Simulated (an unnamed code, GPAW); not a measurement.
## SbAs (model structure) sheet: optical absorption

Aim: how much light one layer of SbAs (model structure) absorbs, and at which energies. The cell was made here by substitution or stacking, whether or not such a phase is known. The cell is first relaxed with the unnamed code.

Calculated with GPAW 26.7.0; DFT, RPBE, plane-wave PAW (GPAW data sets), scalar-relativistic, RPA, optical limit.

## 1. The starting structure

The cell holds 2 atoms: 1 Sb and 1 As. Its edges and angles: a = 4.048 Å, b = 4.048 Å, c = 26.632 Å, α = 90.0°, β = 90.0°, γ = 60.0°. All Bi replaced by As in a single layer of BiSb. Vacuum lies along c. The height across the vacuum is the one that the program set for its solve, not the one typed.

As a file:

```cif
data_structure
_symmetry_space_group_name_H-M 'P 1'
_symmetry_Int_Tables_number 1
_cell_length_a 4.0477
_cell_length_b 4.0477
_cell_length_c 26.6317
_cell_angle_alpha 90.000
_cell_angle_beta 90.000
_cell_angle_gamma 60.000
_cell_volume 377.87
loop_
_atom_site_label
_atom_site_type_symbol
_atom_site_fract_x
_atom_site_fract_y
_atom_site_fract_z
_atom_site_occupancy
Sb1 Sb 0.00000 0.00000 0.35622 1
As2 As 0.33333 0.33333 0.30305 1
```

## 2. Relaxation

The structure was built or cut out here, so it is relaxed before any spectrum is computed.

This step: DFT, RPBE, plane-wave PAW, default files, scalar-relativistic, relaxation (unnamed code).

input.yaml reads:

```yaml
crystal:
  lattice:
    - [4.0476692196, 0.0, 0.0]
    - [2.0238346098, 3.5053843703, 0.0]
    - [0.0, 0.0, 17.55749934]
  atoms:
    - { symbol: Sb, position: [0.0, 0.0, 0.54032064] }
    - { symbol: As, position: [0.3333333333, 0.3333333333, 0.45967936] }
  periodic: [true, true, false]
kpoints:
  mp_grid: { grid: [6, 6, 1] }
scf:
  occupations: { method: fermi_dirac, width: 0.05 }
hamiltonian:
  xc: rpbe
output:
  forces: true
  stress: true
relax:
  f_tol: 0.02
  max_steps: 50
  cell: {}
```

On the command line:

```bash
> dft run input.yaml --threads 1 --pin off --max-ram 4096MiB --backend cpu --events-out ev --progress --plain --runs-dir out
```

Numbers of over 12 decimals in the logs are rounded to 6 here.

Log:

```text
Warning: crystal.periodic: the lattice vector that does not repeat stood 0.000° off the slab's normal, 17.557 Å along it as the deck builds it. The run solves the slab on a vector along the normal, 26.632 Å long, with every atom where it was (on the deck's vector they left 16.14 Å outside them, and the widest stretch free of ions among them is 1.42 Å). A fractional position that the run reports is one of the run's ce [...]
crystal.periodic: the lattice vector that does not repeat stood 0.000° off the slab's normal, 17.557 Å along it as the deck builds it. The run solves the slab on a vector along the normal, 26.632 Å long, with every atom where it was (on the deck's vector they left 16.14 Å outside them, and the widest stretch free of ions among them is 1.42 Å). A fractional position that the run reports is one of the run's cell, which [...]
Engine: dft, aarch64-unknown-linux-gnu
Pseudopotentials: kind: paw
Pseudopotential: Sb, paw, valence charge 15, recommended cutoff 420 eV (normal), Sb.paw
Pseudopotential: As, paw, valence charge 15, recommended cutoff 420 eV (normal), As.paw
Functional definition: RPBE
  parameter kappa = 0.804
  parameter beta = 0.066725
  exchange = rpbe_x(kappa = kappa, mu = beta*pi^2/3)
  correlation = pbe_c(beta = beta)
Crystal: 2 atoms, lattice volume = 377.868 Å³
Basis set: ecut = 420 eV, 7385 PW (Γ), exchange–correlation on 60×60×360 points (8 copies of the dense FFT grid, shifted against one another)
Bands: 19, of which v1, the nominal top of the filled ones, is band 15 counted from 1 (14 counted from 0)
Symmetry: 6 space group operations
Space group: P3m1 (ITA 156), of the structure as read, at distance tolerance 7.2e-5 Å
k-points: 7 of 36 (time reversal used)
Non-local potential: Sb, projectors of the file, l = 0: 2, l = 1: 2, l = 2: 2, l = 3: 2
Non-local potential: As, projectors of the file, l = 0: 2, l = 1: 2, l = 2: 3, l = 3: 1
PAW form: soft (Blöchl's): semilocal exchange-correlation on the pseudo side does not see the compensation charge
PAW frozen core: Sb, regenerated for the run's functional, and the local potential with it (the file was generated under x = pbe(κ = 0.804, μ = 0.219515), c = pbe(β = 0.066725))
PAW frozen core: As, regenerated for the run's functional, and the local potential with it (the file was generated under x = pbe(κ = 0.804, μ = 0.219515), c = pbe(β = 0.066725))
PAW one-centre angular grid: Sb, 590 points (default); XC on 64 Gauss nodes
PAW one-centre angular grid: As, 590 points (default); XC on 64 Gauss nodes
Initial density: superposition of atomic densities (neutral atoms: chi_scale 0, normalization atom), corrected by the library's trained network
Initial wavefunctions: pseudopotential atomic-orbital guess
Functional: x = rpbe, c = pbe(β = 0.066725)
SCF iter   1: F=—  HF=-11355.200066 eV  |F-HF|=—  |Δ(HF+E_count)|=         —  Δρ=1.40e-3  dr2=4.60e-2  ethr=1.77e-3  ⟨swp⟩=11.4  Hψ=978  notcnv=0
preconditioner: auto → none  [insulator: Δε(μ)=1.074 eV  Ē_g=8.334 eV  σ=0.050 eV  W_gap=1.00  n_scr=14 (ndim 8)  ℏωp=6.0 eV  f_vac=0.789  D(μ)=0.00/eV (n_scr^D=0)  ε∞_Penn≈1.5]
SCF iter   2: F=—  HF=-11355.241679 eV  |F-HF|=—  |Δ(HF+E_count)|=   4.16e-2  Δρ=3.13e-3  dr2=3.89e-1  ethr=1.53e-4  ⟨swp⟩=4.4  Hψ=347  notcnv=0
SCF iter   3: F=—  HF=-11355.195018 eV  |F-HF|=—  |Δ(HF+E_count)|=   4.67e-2  Δρ=3.43e-4  dr2=4.85e-4  ethr=1.53e-4  ⟨swp⟩=4.7  Hψ=345  notcnv=0
SCF iter   4: F=—  HF=-11355.195836 eV  |F-HF|=—  |Δ(HF+E_count)|=   8.18e-4  Δρ=2.33e-4  dr2=2.29e-4  ethr=1.62e-6  ⟨swp⟩=3.7  Hψ=332  notcnv=0
SCF iter   5: F=—  HF=-11355.195884 eV  |F-HF|=—  |Δ(HF+E_count)|=   4.77e-5  Δρ=8.55e-5  dr2=2.42e-5  ethr=7.64e-7  ⟨swp⟩=2.0  Hψ=205  notcnv=0
SCF iter   6: F=—  HF=-11355.195906 eV  |F-HF|=—  |Δ(HF+E_count)|=   2.29e-5  Δρ=1.56e-5  dr2=1.30e-6  ethr=8.05e-8  ⟨swp⟩=3.0  Hψ=241  notcnv=0
SCF iter   7: F=-11355.195907 eV  HF=-11355.195907 eV  |F-HF|=4.20e-8  |Δ(HF+E_count)|=   3.97e-7  Δρ=4.48e-6  dr2=5.45e-8  ethr=3.33e-10  ⟨swp⟩=5.3  Hψ=696  notcnv=0
SCF 1 converged in 7 iterations: F = -11355.195907 eV  dr2 = 5.45e-8
  greatest PAW one-centre occupation: 0.999 electrons in one spin orbital (limit 2), on the As atom at site 1 (counted from 0), in its partial waves of l = 2
relax step   1: F+E_penalty+E_count = -11355.19590691 eV  Δ(F+E_penalty+E_count) = +0.000e0 eV  max|allowed force component| = 4.471e-1 eV/Å  Δτ_max = 0.0000 Å  P = -0.993 N/m  Ω = 377.868 Å³  fix = [c, alpha, beta]  reactions: c +0.000 N/m  (7 SCF iters, dr2 threshold 1.00e-7 eV, accepted)
Crystal: 2 atoms, lattice volume = 358.871 Å³
Basis set: ecut = 420 eV, 7073 PW (Γ), exchange–correlation on 60×60×360 points (8 copies of the dense FFT grid, shifted against one another)
Initial density: handed on by an earlier stage of this run
Initial wavefunctions: those handed on with the density
iter 1 solved again at ethr=2.48e-4 eV; its pass at ethr=3.10e-3 eV (dr2=7.45e-2 eV) is discarded
SCF iter   1: F=—  HF=-11355.136803 eV  |F-HF|=—  |Δ(HF+E_count)|=         —  Δρ=3.41e-3  dr2=7.65e-2  ethr=2.48e-4  ⟨swp⟩=2.0  Hψ=1050  notcnv=0
preconditioner: auto → none  [insulator: Δε(μ)=1.221 eV  Ē_g=8.128 eV  σ=0.050 eV  W_gap=1.00  n_scr=14 (ndim 8)  ℏωp=6.2 eV  f_vac=0.777  D(μ)=0.00/eV (n_scr^D=0)  ε∞_Penn≈1.6]
SCF iter   2: F=—  HF=-11355.120659 eV  |F-HF|=—  |Δ(HF+E_count)|=   1.61e-2  Δρ=2.18e-3  dr2=7.08e-2  ethr=2.48e-4  ⟨swp⟩=3.9  Hψ=268  notcnv=0
SCF iter   3: F=—  HF=-11355.141739 eV  |F-HF|=—  |Δ(HF+E_count)|=   2.11e-2  Δρ=2.67e-3  dr2=2.93e-1  ethr=2.36e-4  ⟨swp⟩=5.3  Hψ=316  notcnv=0  defer=2  recentre
SCF iter   4: F=—  HF=-11355.113595 eV  |F-HF|=—  |Δ(HF+E_count)|=   2.81e-2  Δρ=9.24e-4  dr2=1.70e-3  ethr=2.36e-4  ⟨swp⟩=3.9  Hψ=297  notcnv=0
SCF iter   5: F=—  HF=-11355.113683 eV  |F-HF|=—  |Δ(HF+E_count)|=   8.82e-5  Δρ=1.84e-4  dr2=1.73e-4  ethr=5.67e-6  ⟨swp⟩=2.6  Hψ=190  notcnv=0
SCF iter   6: F=—  HF=-11355.113665 eV  |F-HF|=—  |Δ(HF+E_count)|=   1.79e-5  Δρ=5.51e-5  dr2=6.94e-6  ethr=5.78e-7  ⟨swp⟩=2.6  Hψ=220  notcnv=0
SCF iter   7: F=—  HF=-11355.113667 eV  |F-HF|=—  |Δ(HF+E_count)|=   1.77e-6  Δρ=1.01e-5  dr2=3.25e-7  ethr=2.31e-8  ⟨swp⟩=3.1  Hψ=250  notcnv=0
SCF iter   8: F=-11355.113667 eV  HF=-11355.113667 eV  |F-HF|=2.51e-8  |Δ(HF+E_count)|=   4.87e-8  Δρ=2.40e-6  dr2=3.19e-8  ethr=6.67e-10  ⟨swp⟩=6.1  Hψ=512  notcnv=0
SCF 2 converged in 8 iterations: F = -11355.113667 eV  dr2 = 3.19e-8
[...]
SCF iter   3: F=—  HF=-11355.241241 eV  |F-HF|=—  |Δ(HF+E_count)|=   6.35e-3  Δρ=1.37e-3  dr2=7.17e-2  ethr=4.73e-5  ⟨swp⟩=3.7  Hψ=245  notcnv=0  recentre
SCF iter   4: F=—  HF=-11355.233304 eV  |F-HF|=—  |Δ(HF+E_count)|=   7.94e-3  Δρ=5.37e-4  dr2=6.73e-4  ethr=4.73e-5  ⟨swp⟩=3.1  Hψ=207  notcnv=0
SCF iter   5: F=—  HF=-11355.233251 eV  |F-HF|=—  |Δ(HF+E_count)|=   5.30e-5  Δρ=9.15e-5  dr2=1.96e-5  ethr=2.24e-6  ⟨swp⟩=3.1  Hψ=240  notcnv=0
SCF iter   6: F=—  HF=-11355.233249 eV  |F-HF|=—  |Δ(HF+E_count)|=   2.32e-6  Δρ=2.50e-5  dr2=1.44e-6  ethr=6.55e-8  ⟨swp⟩=2.1  Hψ=222  notcnv=0
SCF iter   7: F=—  HF=-11355.233259 eV  |F-HF|=—  |Δ(HF+E_count)|=   1.02e-5  Δρ=4.97e-6  dr2=5.07e-8  ethr=4.80e-9  ⟨swp⟩=3.4  Hψ=290  notcnv=0
SCF iter   8: F=—  HF=-11355.233259 eV  |F-HF|=—  |Δ(HF+E_count)|=   4.09e-8  Δρ=1.35e-6  dr2=4.97e-9  ethr=1.69e-10  ⟨swp⟩=2.6  Hψ=248  notcnv=0
SCF iter   9: F=—  HF=-11355.233259 eV  |F-HF|=—  |Δ(HF+E_count)|=   2.88e-9  Δρ=3.82e-7  dr2=4.78e-10  ethr=1.66e-11  ⟨swp⟩=3.0  Hψ=271  notcnv=0
SCF iter  10: F=—  HF=-11355.233259 eV  |F-HF|=—  |Δ(HF+E_count)|=  3.31e-10  Δρ=9.89e-8  dr2=3.40e-11  ethr=1.59e-12  ⟨swp⟩=4.0  Hψ=286  notcnv=0
SCF iter  11: F=-11355.233259 eV  HF=-11355.233259 eV  |F-HF|=2.18e-11  |Δ(HF+E_count)|=  8.37e-11  Δρ=2.73e-8  dr2=6.91e-12  ethr=1.00e-12  ⟨swp⟩=8.7  Hψ=676  notcnv=0
SCF 3 converged in 11 iterations: F = -11355.233259 eV  dr2 = 6.91e-12
relax step   3: F+E_penalty+E_count = -11355.23325898 eV  Δ(F+E_penalty+E_count) = -3.735e-2 eV  max|allowed force component| = 1.439e-1 eV/Å  Δτ_max = 0.0407 Å  P = -0.816 N/m  Ω = 366.373 Å³  energy of the carried Pulay correction = +2.758e-4 eV  fix = [c, alpha, beta]  reactions: c -0.000 N/m  (11 SCF iters, accepted)
[...]
relax step   4: F+E_penalty+E_count = -11355.24154599 eV  Δ(F+E_penalty+E_count) = -8.287e-3 eV  max|allowed force component| = 1.553e-1 eV/Å  Δτ_max = 0.0059 Å  P = -0.435 N/m  Ω = 359.651 Å³  energy of the carried Pulay correction = +4.411e-4 eV  fix = [c, alpha, beta]  reactions: c -0.000 N/m  (6 SCF iters, dr2 threshold 2.00e-7 eV, accepted)
[...]
relax step   5: F+E_penalty+E_count = -11355.24489029 eV  Δ(F+E_penalty+E_count) = -3.344e-3 eV  max|allowed force component| = 2.227e-2 eV/Å  Δτ_max = 0.0022 Å  P = +0.005 N/m  Ω = 354.150 Å³  energy of the carried Pulay correction = +5.787e-4 eV  fix = [c, alpha, beta]  reactions: c +0.000 N/m  (6 SCF iters, dr2 threshold 2.00e-7 eV, accepted)
[...]
relax step   6: F+E_penalty+E_count = -11355.24491554 eV  Δ(F+E_penalty+E_count) = -2.524e-5 eV  max|allowed force component| = 5.735e-4 eV/Å  Δτ_max = 0.0014 Å  P = +0.000 N/m  Ω = 354.463 Å³  energy of the carried Pulay correction = +5.708e-4 eV  fix = [c, alpha, beta]  reactions: c +0.000 N/m  (5 SCF iters, dr2 threshold 3.10e-8 eV, accepted)
Basis set: ecut = 420 eV, 7037 PW (Γ), exchange–correlation on 54×54×360 points (8 copies of the dense FFT grid, shifted against one another)
Initial wavefunctions: pseudopotential atomic-orbital guess (no wavefunctions were taken with the density)
iter 1 solved again at ethr=9.48e-7 eV; its pass at ethr=3.10e-3 eV (dr2=2.84e-4 eV) is discarded
SCF iter   1: F=—  HF=-11355.244311 eV  |F-HF|=—  |Δ(HF+E_count)|=         —  Δρ=2.08e-5  dr2=2.17e-7  ethr=9.48e-7  ⟨swp⟩=4.6  Hψ=1404  notcnv=0
eigensolver tolerance schedule: the retry pair's looser diagonalisation over-reported the residual by 1308.89 of it (diagonalisation noise at 0.67 of the residual, at the tolerance the schedule requests for it); recorded, not acted on — ethr = c·dr2/N_el stays at c = 1.0e-1
preconditioner: auto → none  [insulator: Δε(μ)=1.648 eV  Ē_g=8.472 eV  σ=0.050 eV  W_gap=1.00  n_scr=14 (ndim 8)  ℏωp=6.2 eV  f_vac=0.785  D(μ)=0.00/eV (n_scr^D=0)  ε∞_Penn≈1.5]
SCF iter   2: F=—  HF=-11355.244313 eV  |F-HF|=—  |Δ(HF+E_count)|=   1.58e-6  Δρ=1.10e-5  dr2=8.53e-8  ethr=7.24e-10  ⟨swp⟩=4.7  Hψ=366  notcnv=0
SCF iter   3: F=—  HF=-11355.244313 eV  |F-HF|=—  |Δ(HF+E_count)|=   2.38e-7  Δρ=4.09e-6  dr2=2.27e-7  ethr=2.84e-10  ⟨swp⟩=3.6  Hψ=261  notcnv=0
SCF iter   4: F=—  HF=-11355.244313 eV  |F-HF|=—  |Δ(HF+E_count)|=   7.97e-9  Δρ=3.18e-6  dr2=2.19e-7  ethr=2.84e-10  ⟨swp⟩=3.1  Hψ=262  notcnv=0
SCF iter   5: F=—  HF=-11355.244313 eV  |F-HF|=—  |Δ(HF+E_count)|=   9.98e-9  Δρ=1.46e-6  dr2=3.25e-8  ethr=2.84e-10  ⟨swp⟩=1.7  Hψ=142  notcnv=0
SCF iter   6: F=—  HF=-11355.244313 eV  |F-HF|=—  |Δ(HF+E_count)|=  8.55e-11  Δρ=4.10e-7  dr2=2.51e-9  ethr=1.08e-10  ⟨swp⟩=2.0  Hψ=166  notcnv=0
SCF iter   7: F=—  HF=-11355.244313 eV  |F-HF|=—  |Δ(HF+E_count)|=  1.27e-11  Δρ=5.92e-8  dr2=2.32e-11  ethr=8.38e-12  ⟨swp⟩=2.0  Hψ=183  notcnv=0
SCF iter   8: F=-11355.244313 eV  HF=-11355.244313 eV  |F-HF|=1.82e-11  |Δ(HF+E_count)|=  3.64e-12  Δρ=9.07e-9  dr2=8.51e-13  ethr=1.00e-12  ⟨swp⟩=9.1  Hψ=720  notcnv=0
SCF 7 converged in 8 iterations: F = -11355.244313 eV  dr2 = 8.51e-13
relax step   7: F+E_penalty+E_count = -11355.24431294 eV  Δ(F+E_penalty+E_count) = +6.026e-4 eV  max|allowed force component| = 4.860e-4 eV/Å  Δτ_max = 0.0000 Å  P = +0.001 N/m  Ω = 354.463 Å³  fix = [c, alpha, beta]  reactions: c +0.000 N/m  stress off target by 1.07e-3 N/m on what of the cell is left free  SCF on the basis re-selected at this cell (its energy is not comparable with the rows above)  (8 SCF iters)
basis re-selected at this cell: Δ(F+E_penalty+E_count) = +6.026e-4 eV, ΔP = +0.001 N/m vs the last step (what re-selecting the basis moved, of the pressure what is left beyond the Pulay correction that the steps carried, after the strain that the cell walked since its last selection, with what the two solves' SCF thresholds leave and, on support functions, any second-order correction that the steps lacked; it is no measure of the basis error at this ecutwfc). The dense FFT grid was sized anew with the basis: this SCF ran on 27×27×180 points, the steps before it on 30×30×180, so part of this shift can come from that change (see relax.cell in the input reference). [rest of the remark cut]
SCF converged after 8 iterations
Free energy (F): -11355.244313 eV
Harris-Foulkes:  -11355.244313 eV  (|F-HF|=1.82e-11)
Internal energy: -11355.244313 eV  (E = F + TS)
E sigma→0 (E₀):  -11355.244313 eV
Entropy (-TS):   -0.000000 eV (-0.000 meV/atom)
Fermi energy:    -4.374051 eV
--- Per-component energies (eV) ---
  E_band       = -832.494898
  E_kinetic    = 307.177721
  E_local      = -37925.874176  (includes V_loc(G=0)·N_el)
  E_nonlocal   = -310.638746
  E_hartree    = 18764.620014
  E_xc         = -216.681527
  E_vxc        = -173.221477  (∫ρ·V_xc dr)
  E_paw        = -6424.101363  (= ΣΔE_a)
  E_vpaw       = -259.178250  (= ΣTr[D̂ρ^β])
  E_aug_tail   = 0.000006  (compensation charges beyond the density's cutoff)
  E_ewald      = 14450.497734
  E_core_change = -0.243976  (= ΣΔE_core)
  E_smearing   = -0.000000  (= −TS)
  E_closure    = 0.000000  (closes the sum)
  Σ components = -11355.244313   (vs F -11355.244313, Δ=0.00e0)
--- Forces (eV/Å), atoms counted from 1 ---
  atom   1  Sb     0.00000000    -0.00000000    -0.00048597
  atom   2  As    -0.00000000     0.00000000     0.00048595
  max |Σ_I F_I| component: 2.09e-8 eV/Å
--- 2D stress c σ (N/m, compression-positive) ---
        0.001066      -0.000000      -0.000000
       -0.000000       0.001066      -0.000000
       -0.000000      -0.000000       0.000000
  P = ½ c Tr σ = 0.0011 N/m
--- Relaxed structure (6 steps of the walk, 5 accepted, 1 SCFs on fresh bases) ---
  F+E_penalty+E_count = -11355.24431294 eV   max|allowed force component| = 4.860e-4 eV/Å   (the final SCF, on the basis selected at the relaxed cell)
  cell:  # Å, volume = 354.4629 Å³
    - [3.920311, 0, 0]
    - [1.960155, 3.395089, 0]
    - [0, 0, 26.631718]
  atoms:
    - { symbol: Sb, position: [-3.0068540248110534e-17, -9.251858536388857e-18, 0.357837] }
    - { symbol: As, position: [0.333333, 0.333333, 0.301433] }
```

The job ended after 29 s (1 thread of Arm Neoverse V1, shared host; peak memory 0.47 GiB).

With the open boundary the program solves in a cell lengthened to 26.6 Å along the normal; volumes below are of that cell.

Relaxation path:

```csv
step,energy less that of the first step (eV),largest force component (eV/Å),volume (Å³)
1,0.0000,0.4471,377.87
2,0.0822,1.4996,358.87
3,-0.0374,0.1439,366.37
4,-0.0456,0.1553,359.65
5,-0.0490,0.0223,354.15
6,-0.0490,0.0006,354.46
7*,-0.0484,0.0005,354.46
```

Relaxation steps marked * repeat the geometry before them on a plane-wave basis chosen anew for their cell, so energy and pressure can jump there. Relaxation step 2 was tried and not accepted.

The run keeps the 6 symmetry operations that it works with, so distortions that break them were not tested.

```csv
cell as run,before,after,change
a (Å),4.048,3.920,-3.1 %
b (Å),4.048,3.920,-3.1 %
```

The atoms that moved most (Å, along periodic axes as changes of fractional coordinates times the final cell, across vacuum about the mean position):

```csv
atom,dx,dy,dz,length
Sb1,0.000,0.000,0.043,0.043
As2,0.000,0.000,-0.043,0.043
```

Final coordinates:

```
Sb As
1.0
     3.92031    0.00000    0.00000
     1.96016    3.39509    0.00000
     0.00000    0.00000   26.63172
Sb As
1 1
Direct
  0.00000 0.00000 0.35784
  0.33333 0.33333 0.30143
```

The relaxation ends with a largest force component of 4.9e-4 eV/Å.

(Continued in part 2 of 2.)

[Machine, clock and banner lines and Python warnings are left out of the logs.]

[Logs are printed without paths, hosts, clocks, repeated set-up lines and the standing remarks that a program may print on its own settings, such as how far it seeks lower states.]

[Hosts, paths, dates, database ids (printed as entryN), source tags and the programs' standing remarks are cut or masked in the printed files.]
